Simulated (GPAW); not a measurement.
CsH (Fm-3m), treated twice.

The database entry behind the starting cell differs from later determinations by our own check (0.1 to 0.3 % short, probably kX units), so it need not match the best structure at ambient conditions.

The structure is cubic, space group Fm-3m (No. 225). The conventional cell has a = 6.376 Å, b = 6.376 Å, c = 6.376 Å, α = 90.00°, β = 90.00°, γ = 90.00°. Nearest to Cs lie 6 H at 3.19 Å. Nearest to H lie 6 Cs at 3.19 Å. Farther neighbours are not listed.

```xyz
2
Lattice="0.0000 3.1880 3.1880 3.1880 0.0000 3.1880 3.1880 3.1880 0.0000" Properties=species:S:1:pos:R:3 pbc="T T T"
Cs    0.0000    0.0000    0.0000
H     3.1880    3.1880    3.1880
```

The cell and positions come from the Crystallography Open Database and are kept as given unless a step says otherwise. Spin-orbit coupling is left out unless a run names it.

The first (GPAW, G0W0 on LDA, PAW, 4×4×4 mesh, 147 bands, screening to 100 eV, Godby-Needs plasmon pole) moved the gap on the mesh from 1.95 eV to 4.20 eV.

What gap does the second give (GPAW, G0W0 with rALDA vertex on LDA, PAW, 4×4×4 mesh, 68 bands, screening to 60 eV, Godby-Needs plasmon pole)?

4.07 eV, that is −0.13 eV from the first. 

These stock PAW sets were not made for GW.

In the G0W0 with rALDA vertex run levels were corrected at 2 k points alone, so a gap called «on the mesh» is the least over those, and an edge elsewhere would be missed.

Wall times in the study that this comes from, which may hold more runs than are used here (GPAW, LDA, CsH, 2 atoms, k-mesh 4×4×4, cutoff 600 eV), all on 4 MPI ranks of Arm Neoverse V1, shared host:

| run | bands | screening cutoff | frequencies | wall time |
| --- | --- | --- | --- | --- |
| states at fixed density | 157 | – | – | 25 s |
| GW | 147 | 100 eV | plasmon pole | 3 min |
| GW | 68 | 60 eV | plasmon pole | 45 s |

Each time is that of one step. Some steps read the files of earlier runs, which need not all be listed here.

[Paths, hosts, dates, memory and timing lines, banners, echoed tables and standing remarks are left out of the program output.]

[Logs are printed without paths, hosts, clocks, repeated set-up lines and the standing remarks that a program may print on its own settings, such as how far it seeks lower states.]

[Runs of the session that timed out or met a known fault of the program may be left out.]

[Hosts, paths, dates, database ids (printed as entryN), source tags and the programs' standing remarks are cut or masked in the printed files.]
